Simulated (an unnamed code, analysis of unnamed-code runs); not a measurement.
# V_B (−1) in a 96-atom cell of BN (P6_3/mmc), part 2 of 2

One charge state (−1) of a vacancy in BN (P6_3/mmc), run in a cell of 96 host atoms with 1 B taken out.

unnamed code; plane-wave PAW DFT, PBEsol; relaxation and single points of a defect supercell at fixed charge in a uniform background.

So far: Starting point; Geometry, PBEsol.

**3. Single point on the relaxed structure**

Level of this step: plane-wave PAW DFT, PBEsol; single point of a charged defect supercell on the structure relaxed with PBEsol (unnamed code).

This run also reports how far each state near the gap is spread, and the spin density at the nuclei.

Input file qm1_M2.point/input.yaml:

```yaml
crystal:
  checkpoint: "../qm1_M2.relax_smeared.run"
  host: checkpoint
total_charge: -1
basis:
  ecutwfc: 420
  xc_grid: 2
hamiltonian:
  xc: pbesol
kpoints:
  mp_grid: { grid: [1, 1, 1] }
magnetization:
  spin_polarized: true
  initial_magnetization: 2
  spin_locking: { lock_magnetization: hard }
scf:
  occupations: { method: fermi_dirac, width: 0.01 }
  max_iter: 80
output:
  forces: true
  eigenvalues: true
  charged_corrections:
    epsilon: [4.79, 4.79, 2.73]
    static_epsilon: [6.56, 6.56, 3.17]
    defect_position: [0.5, 0.666667, 0.375]
  eigenstates: { localisation: true }
  populations: true
  efg: {}
  band_densities: [{ bands: [v1, v1] }, { bands: [c1, c1] }]
  write_density: true
  write_potential: true
  volumetric_format: npy
checkpoint:
  read: "../qm1_M2.relax_smeared.run"
  write: "../qm1_M2.point.run"
  compress: false
  write_wavefunctions: false
  write_every: 100000
```

The run is started by

```
$ dft run input.yaml --threads 1 --pin off --max-ram 7536MiB --backend cpu --events-out ev --progress --plain --runs-dir out
```

Numbers of over 12 decimals in the logs are rounded to 6 here.

Log:

```text
[...]
crystal.checkpoint: the structure is that of <dir>, a `relax` run, at its step 8: its result, under pbesol at a charge of -1 e; 95 atoms read, 0 with a starting moment; crystal.structure_sha256 for this input is
[...]
Crystal: 95 atoms, lattice volume = 868.061 Å³
Basis set: ecut = 420 eV, 17007 PW (Γ), exchange–correlation on 120×120×180 points (8 copies of the dense FFT grid, shifted against one another)
Bands: 287, of which v1, the nominal top of the filled ones, is band 191 counted from 1 (190 counted from 0)
Symmetry: 1 space group operations
[...]
k-points: 1
[...]
Stability of the state it starts from, as read at its close in the collinear treatment: not read negative (Ritz values of 1 − χ₀K, real part plus size of imaginary part, from 1.2 to 1.8, by its mixing steps under no symmetry); [...]
Starting moments: Σ|m| = 2 μB on 95 of 95 sites; this step starts from the density that it was given
[...]
SCF iter   1: F=—  HF=-25450.247936 eV  |F-HF|=—  |Δ(HF+E_count)|=         —  Δρ=1.31e-6 (↑1.28e-6 ↓1.31e-6)  dr2=6.28e-8  dr2_m=2.72e-10  M=2.000 μB ∫|m|=2.210 μB  β_m=0.30  ethr=5.19e-11  ⟨swp⟩=4.5  Hψ=1370  notcnv=0
[...]
SCF iter   2: F=-25450.247936 eV  HF=-25450.247936 eV  |F-HF|=1.37e-9  |Δ(HF+E_count)|=   3.74e-9  Δρ=9.33e-7 (↑9.24e-7 ↓9.33e-7)  dr2=3.54e-8  dr2_m=1.10e-10  M=2.000 μB ∫|m|=2.210 μB  ethr=1.64e-11  ⟨swp⟩=7.0  Hψ=2355  notcnv=0
SCF 1 converged in 2 iterations: F = -25450.247936 eV  dr2 = 3.54e-8
[...]
SCF converged after 2 iterations
[...]
Magnetization: 2.0000 μB (192.0000 up, 190.0000 down)
Absolute magnetization: 2.2123 μB (∫|ρ↑−ρ↓|, with the PAW one-centre terms)
[...]
Per-site moments (μB) at R_I (Å): [(-4.937030399408051e-5, 0.595822), (-4.9498108318044156e-5, 0.595825), (-4.931676229013746e-5, 0.595807), [... 92 left out ...]
Free energy (F): -25450.247936 eV
[...]
Internal energy: -25450.247936 eV  (E = F + TS)
E sigma→0 (E₀):  -25450.247936 eV
Fermi energy:    6.203140 (↑ 6.997032, ↓ 6.195690) eV
[...]
--- Forces (eV/Å), atoms counted from 1 ---
  atom   1  B     -0.00040628    -0.00041532     0.00069790
  atom   2  B      0.00017103     0.00039794     0.00094427
  [... 3 atoms left out ...]
  atom   6  B     -0.00342230    -0.00285321     0.00054265
  [... 22 atoms left out ...]
  atom  29  B      0.00439552    -0.00417617     0.00050155
  atom  30  B      0.00202493    -0.00401320    -0.00050351
  [... 5 atoms left out ...]
  atom  36  N     -0.00010789     0.00588501    -0.00368859
  [... 16 atoms left out ...]
  atom  53  B      0.00343466    -0.00014853    -0.00015968
  [... 6 atoms left out ...]
  atom  60  N      0.00033005     0.00165737    -0.00362016
  [... 15 atoms left out ...]
  atom  76  B     -0.00267073    -0.00400133    -0.00045688
  atom  77  B     -0.00312167    -0.00143214    -0.00042675
  [... 3 atoms left out ...]
  atom  81  N     -0.00467907     0.00253062     0.00193274
  atom  82  N      0.00475727     0.00182486     0.00296648
  [... 13 atoms left out ...]
  max |Σ_I F_I| component: 5.84e-6 eV/Å
--- PAW observables at the nuclei: V_zz in 10²¹ V/m², potentials from the cell's mean, atoms counted from 1 ---
  [... 10 lines on atoms farther from the defect left out ...]
  atom   6  B  V_zz =    +2.746114   η = 0.2679   by run symmetry: allowed
            electrostatic potential = -322.916943 V   contact ρ = 482.177923 e/Å³   contact ρ_s (e/Å³): all electrons +0.029342, valence +0.026085
  [... 44 lines on atoms farther from the defect left out ...]
  atom  29  B  V_zz =    +2.746105   η = 0.2679   by run symmetry: allowed
[...]
atom  30  B  V_zz =    +2.746090   η = 0.2678   by run symmetry: allowed
[...]
atom  36  N  V_zz =    +3.231379   η = 0.1490   by run symmetry: allowed
[...]
atom  53  B  V_zz =    +2.746269   η = 0.2679   by run symmetry: allowed
[...]
atom  60  N  V_zz =    -0.826452   η = 0.4834   by run symmetry: allowed
[...]
atom  76  B  V_zz =    +2.746020   η = 0.2677   by run symmetry: allowed
[...]
atom  77  B  V_zz =    +2.746300   η = 0.2678   by run symmetry: allowed
[...]
atom  81  N  V_zz =    +3.222002   η = 0.1469   by run symmetry: allowed
[...]
atom  82  N  V_zz =    +3.223031   η = 0.1473   by run symmetry: allowed
[...]
F Makov-Payne    = n/a  (the rows are of the electrons' constant alone; dft place-levels tells what screens the charge)
[...]
--- Band table (eV) ---
[...]
--- Löwdin populations: 95 sites ---
  site symbol       q [e]    m [muB]
     0      B      2.6082    -0.0002
     1      B      2.6082    -0.0002
  [... 3 atoms left out ...]
     5      B      2.6637    -0.0209
  [... 22 atoms left out ...]
    28      B      2.6637    -0.0209
    29      B      2.6637    -0.0209
  [... 5 atoms left out ...]
    35      N      5.2868     0.6056
  [... 16 atoms left out ...]
    52      B      2.6637    -0.0209
  [... 6 atoms left out ...]
    59      N      5.3513     0.0210
  [... 15 atoms left out ...]
    75      B      2.6637    -0.0209
    76      B      2.6637    -0.0209
  [... 3 atoms left out ...]
    80      N      5.2872     0.6047
    81      N      5.2872     0.6048
  [... 13 atoms left out ...]
  spilling = 0.007297 (of n_electrons = 382.000000)
--- Band densities, each state counted as filled ---
  window                                       electrons  max residual (eV)  cut levels
  bands: [v1, v1]                    1.000000 + 1.000000             2.4e-5           2
  bands: [c1, c1]                    1.000000 + 1.000000             2.4e-5           2
```

Wall time 29 s (1 thread of AMD EPYC 9R45, shared host); peak memory 1.5 GiB.

From eigenstates.tsv, first k-point; energies on the run's zero. The participation number counts the atoms that a state is spread over, of 95; bands count from 0.

```tsv
spin	band	energy (eV)	occupation	participation	largest share on	share
down	184	4.524	1.00	27.5	N36	0.07
down	185	4.525	1.00	12.7	N83	0.17
down	186	4.526	1.00	16.7	N12	0.14
down	187	4.884	1.00	11.2	N35	0.13
down	188	5.478	1.00	8.8	N36	0.27
down	189	5.478	1.00	8.7	N81	0.21
down	190	6.913	0.00	3.8	N81	0.40
down	191	6.914	0.00	3.8	N36	0.47
down	192	8.505	0.00	27.7	B16	0.07
down	193	8.505	0.00	27.6	B40	0.09
down	194	8.516	0.00	23.3	B87	0.11
up	186	4.464	1.00	20.4	N78	0.08
up	187	4.720	1.00	11.6	N35	0.14
up	188	5.268	1.00	9.5	N36	0.24
up	189	5.269	1.00	9.5	N81	0.19
up	190	5.490	1.00	4.6	N36	0.43
up	191	5.490	1.00	4.6	N81	0.34
up	192	8.506	0.00	27.6	B16	0.07
up	193	8.506	0.00	27.4	B40	0.09
up	194	8.515	0.00	23.4	B87	0.11
up	195	8.710	0.00	12.3	B66	0.10
up	196	8.714	0.00	12.2	B16	0.14
```

Under PBEsol at the zone centre alone, the highest filled state is spin up, spread over 5 of 95 atoms, and the lowest empty one, 1.42 eV above it, is spin down, spread over 4 of 95 atoms.

Löwdin populations of the atoms near the centre, and their excess over far atoms of the same element, which can also hold differences between inequivalent host sites (the log counts sites from 0):

```tsv
atom	distance from the centre (Å)	electrons	excess
N81	1.50	5.287	-0.056
N82	1.51	5.287	-0.056
N36	1.51	5.287	-0.057
B53	2.48	2.664	0.057
B30	2.48	2.664	0.057
B77	2.48	2.664	0.057
B29	2.48	2.664	0.057
B76	2.49	2.664	0.057
```

The largest moments in the atoms' spheres: N36 0.32, N82 0.32, N81 0.32, N10 0.03, N11 0.03, N83 0.03 μB.

Contact couplings A = (2/3) μ0 ge μB gN μN ρs / (2S h), for each element's most abundant magnetic isotope:

```tsv
atom	isotope	distance from the centre (Å)	contact spin density (e/Å³)	A (MHz)
N81	14N	1.50	1.90	45.5
N82	14N	1.51	1.90	45.5
N36	14N	1.51	1.89	45.4
B5	11B	5.00	-0.0398	-4.2
B54	11B	5.00	-0.0398	-4.2
N10	14N	3.83	0.153	3.7
N11	14N	3.83	0.153	3.7
N34	14N	3.82	0.152	3.6
N12	14N	3.82	0.152	3.6
N59	14N	3.82	0.152	3.6
```

Spin density in the ab plane at fractional z = 0.375, through the centre, with atoms of B and N within 0.45 Å of it.

Values in units of 1e-1 e/Å³, 13 rows by 16 columns, each cell a mean:
```
0.0 0.1 0.1 0.0 0.2 0.6 0.1 0.4 1.3 0.7 0.0 0.0 0.0 0.2 0.1 0.0
0.3 0.2 0.1 0.0 0.1 0.1 0.3 2.2 3.9 0.7 0.0 0.0 0.0 0.0 0.1 0.3
0.2 0.1 0.0 0.0 0.0 0.0 0.2 4.2 7.1 1.0 0.2 0.1 0.1 0.1 0.1 0.6
0.0 0.0 0.1 0.2 0.0 0.0 0.4 1.3 0.6 0.8 4.0 1.8 1.4 0.3 0.0 0.1
0.0 0.0 0.2 0.0 0.0 0.1 0.4 0.2 0.2 3.3 6.3 3.6 1.0 0.1 0.0 0.0
0.0 0.0 0.1 0.0 0.0 3.4 4.8 0.8 0.2 0.6 0.2 0.4 0.1 0.3 0.1 0.0
0.0 0.0 0.0 0.4 2.1 4.4 2.9 0.2 0.0 0.0 0.0 0.1 0.4 0.5 0.2 0.0
0.3 0.2 0.1 0.9 2.7 0.7 0.0 0.0 0.0 0.1 0.0 0.0 0.1 0.2 0.1 0.0
0.5 0.2 0.0 0.2 0.3 0.1 0.0 0.2 0.2 0.1 0.0 0.0 0.0 0.0 0.1 0.3
0.1 0.0 0.1 0.2 0.1 0.0 0.0 0.1 0.0 0.0 0.1 0.2 0.1 0.0 0.1 0.2
0.0 0.1 0.3 0.5 0.1 0.0 0.0 0.0 0.0 0.1 0.3 0.3 0.0 0.0 0.0 0.0
0.0 0.1 0.3 0.1 0.0 0.1 0.0 0.0 0.0 0.1 0.5 0.2 0.0 0.0 0.0 0.0
0.0 0.1 0.1 0.1 0.2 0.3 0.3 0.0 0.0 0.1 0.0 0.0 0.1 0.2 0.1 0.0
```
Columns run along a (8.7 Å), rows up along b (8.7 Å). Atoms in or near the plane, at fractional coordinates: B at (0.00, 0.17), B at (0.17, 0.00), B at (0.34, 0.34), N at (0.00, 0.33), N at (0.17, 0.17), N at (0.33, 0.00), B at (0.00, 0.67), B at (0.17, 0.50), B at (0.33, 0.83), N at (0.00, 0.83), N at (0.17, 0.67), N at (0.33, 0.49), B at (0.50, 0.17), B at (0.67, 0.00) and more.

Valence density in the ab plane at fractional z = 0.375, through the centre, with atoms of B and N within 0.45 Å of it. It is the smooth field of the valence electrons, not physical close to the nuclei.

Values in e/Å³, 13 rows by 16 columns, each cell a mean:
```
0.7 1.1 0.8 0.9 2.2 2.8 1.1 0.4 0.8 1.2 0.8 0.9 2.1 2.8 1.1 0.4
3.0 1.7 0.4 0.3 0.8 0.9 1.0 2.1 3.1 1.7 0.4 0.3 0.8 0.9 0.9 1.9
2.7 0.8 0.3 0.6 1.0 0.6 1.3 2.7 2.0 0.5 0.2 0.6 1.0 0.7 1.3 2.9
1.0 1.0 2.0 2.7 1.2 0.4 0.4 0.5 0.2 0.3 1.5 2.8 1.4 0.4 0.5 1.2
0.7 1.9 3.4 2.3 0.5 0.2 0.2 0.2 0.2 1.0 3.1 2.6 0.6 0.3 0.6 0.8
0.4 0.9 1.5 0.9 0.9 1.6 1.3 0.3 0.2 0.7 1.5 1.0 0.9 1.9 2.1 0.9
0.3 0.7 0.6 1.0 2.6 3.5 1.6 0.3 0.2 0.7 0.6 0.9 2.4 3.5 1.8 0.3
1.7 1.6 0.7 0.7 1.6 1.9 0.8 0.8 1.7 1.6 0.7 0.6 1.4 1.7 0.8 0.8
3.4 1.3 0.3 0.3 0.8 0.6 1.2 2.9 3.4 1.3 0.3 0.3 0.7 0.6 1.2 2.9
1.7 0.6 0.7 1.5 1.2 0.6 0.9 2.1 1.8 0.7 0.7 1.5 1.3 0.6 0.9 2.0
0.7 1.6 3.1 3.0 0.8 0.2 0.4 0.8 0.7 1.6 3.1 3.0 0.8 0.2 0.4 0.8
0.7 1.4 2.5 1.5 0.5 0.7 1.3 1.0 0.7 1.4 2.5 1.5 0.5 0.7 1.3 1.0
0.2 0.6 0.8 0.8 1.8 3.1 2.4 0.6 0.2 0.6 0.8 0.8 1.8 3.2 2.5 0.6
```
Columns run along a (8.7 Å), rows up along b (8.7 Å). Atoms in or near the plane, at fractional coordinates: B at (0.00, 0.17), B at (0.17, 0.00), B at (0.34, 0.34), N at (0.00, 0.33), N at (0.17, 0.17), N at (0.33, 0.00), B at (0.00, 0.67), B at (0.17, 0.50), B at (0.33, 0.83), N at (0.00, 0.83), N at (0.17, 0.67), N at (0.33, 0.49), B at (0.50, 0.17), B at (0.67, 0.00) and more.

Electrostatic potential energy in the ab plane at fractional z = 0.375, through the centre, with atoms of B and N within 0.45 Å of it. With pseudopotentials it is smooth inside the atoms' cores, unlike the true potential.

Ten even steps from '_' (-60 eV) to '@' (10 eV), each cell a mean:
```
@@%%++..::**++....**@@@@@@%%++....**++....**@@@@
%%##**++##%%**++**##%%%%##**++++**%%**++++##%%@@
::--##%%@@@@%%**--==**++::--##%%@@@@%%++--==##**
__--%%@@@@@@##::__--++..__--%%@@@@@@**::__--**..
..**%%@@@@%%++....++++..::##@@@@@@%%++..::**++..
**##%%@@%%##**++**%%##**%%@@@@@@%%##++++##%%**++
----##**::--##%%@@@@@@@@@@@@@@##--::**%%@@@@%%**
__--++..__::%%@@@@@@@@@@@@@@%%::__..##@@@@@@##::
::**==....**@@@@@@@@@@@@@@@@**....++%%@@@@%%++..
**%%**++++##%%@@%%%%@@@@@@@@##++++**%%@@%%##**++
@@@@%%**----##**==++%%@@@@@@%%++----##**----##%%
@@@@##::__::++..__--%%@@@@@@**::__--**..__::##@@
@@%%++..::++==__..**@@@@@@%%++..::**++....**%%@@
%%##**++##%%++==++##%%@@%%##**++##%%**++++##%%@@
::--##%%@@@@%%++----##**----##%%@@@@%%++----##**
__--%%@@@@@@##::__--++..__--##@@@@@@##::__--++..
..**%%@@@@%%++..::++++....**%%@@@@%%++..::++++..
**##%%@@%%##**++##%%**==++##%%@@%%##**++##%%**++
----##**::--##%%@@@@%%**----##**::--##%%@@@@%%**
__--++..__::%%@@@@@@##::__--++..__::%%@@@@@@##::
::**++....**@@@@@@%%++..::**++....**@@@@@@%%++..
**%%**++++##%%%%%%##**++**%%**++++##%%%%%%##**++
@@@@%%**----##**----##%%@@@@%%**--==##**----**%%
@@@@##::__::**..__::##@@@@@@##::__--**..__::##@@
```
Columns run along a (8.7 Å; values clipped at the 3rd and 97th percentile), rows up along b (8.7 Å). Atoms in or near the plane, at fractional coordinates: B at (0.00, 0.17), B at (0.17, 0.00), B at (0.34, 0.34), N at (0.00, 0.33), N at (0.17, 0.17), N at (0.33, 0.00), B at (0.00, 0.67), B at (0.17, 0.50), B at (0.33, 0.83), N at (0.00, 0.83), N at (0.17, 0.67), N at (0.33, 0.49), B at (0.50, 0.17), B at (0.67, 0.00) and more.

From the caveats of place-levels on the PBEsol run of this state at the zone centre alone, each cut to its opening words:

- charge −1 (2 μB): it parts from the run at its places by a charge that spreads by about 1.5 Å along one vector (1.3 Å or more is wide), by the spins about the atoms, where the [...]
- charge −1 (2 μB): its only k-point is the zone centre, where a defect's energies can be off by tenths of an eV or more
- charge −1 (2 μB): the far atoms show a dipole or second moment of the defect's charge, for which the correction takes or leaves out 0.068 eV: further moments aren't read, and [...]

**4. Results**

| Quantity | Value |
| --- | --- |
| charge | −1 |
| total moment | 2.00 μB, locked in the input |
| energy gained in the first finished relaxation of this state as set up | 5.05 eV, from the randomly displaced start |
| largest displacement from the ideal sites | 0.08 Å |
| atoms nearest to the centre | N 1.50, N 1.51, N 1.51, B 2.48, B 2.48, B 2.48, B 2.48, B 2.49, B 2.49 Å |
| highest filled state at the first k-point | spin up, spread over 5 of 95 atoms |
| lowest empty state at the first k-point | 1.42 eV above it, spin down, spread over 4 of 95 atoms |
| largest contact hyperfine coupling | 45 MHz (14N, N81) |

**Reading.** At charge −1 the cell relaxes by 5.05 eV from its start (a figure that depends in part on that start) in its first finished relaxation; after the last one (PBEsol) atoms stand up to 0.08 Å from the ideal sites; at the first k-point the highest filled state is spread over 5 of 95 atoms and the lowest empty one lies 1.42 eV above it. place-levels (PBEsol) holds charge −1 at 2 μB. The energy fell by 5.047 eV from the randomly displaced start; against the sites as typed, B74 ends farthest off, by 0.08 Å, once the mean shift is taken out. Against a neutral run at the same places, place-levels reads the difference in charge as wide (1.50 Å where it is widest against the cell, wide from 1.30 Å); the carrier so read can be that of either run. Keep in mind: sampling at the zone centre alone can move energies of charged and open-shell states by tenths of an eV or more in cells of this size; the images are only 8.7 Å apart; PBEsol makes the gap too small and tends to spread out bound carriers.

[Logs are printed without paths, hosts, clocks, repeated set-up lines and the standing remarks that a program may print on its own settings, such as how far it seeks lower states.]

[Hosts, paths, dates, database ids (printed as entryN), source tags and the programs' standing remarks are cut or masked in the printed files.]

[A defect's name tells the site on which it was built; relaxed atoms can leave that site.]

[For some hosts the program warned that the k-mesh of the response run may be too coarse for force constants and the static dielectric constant; such warnings are not shown here.]
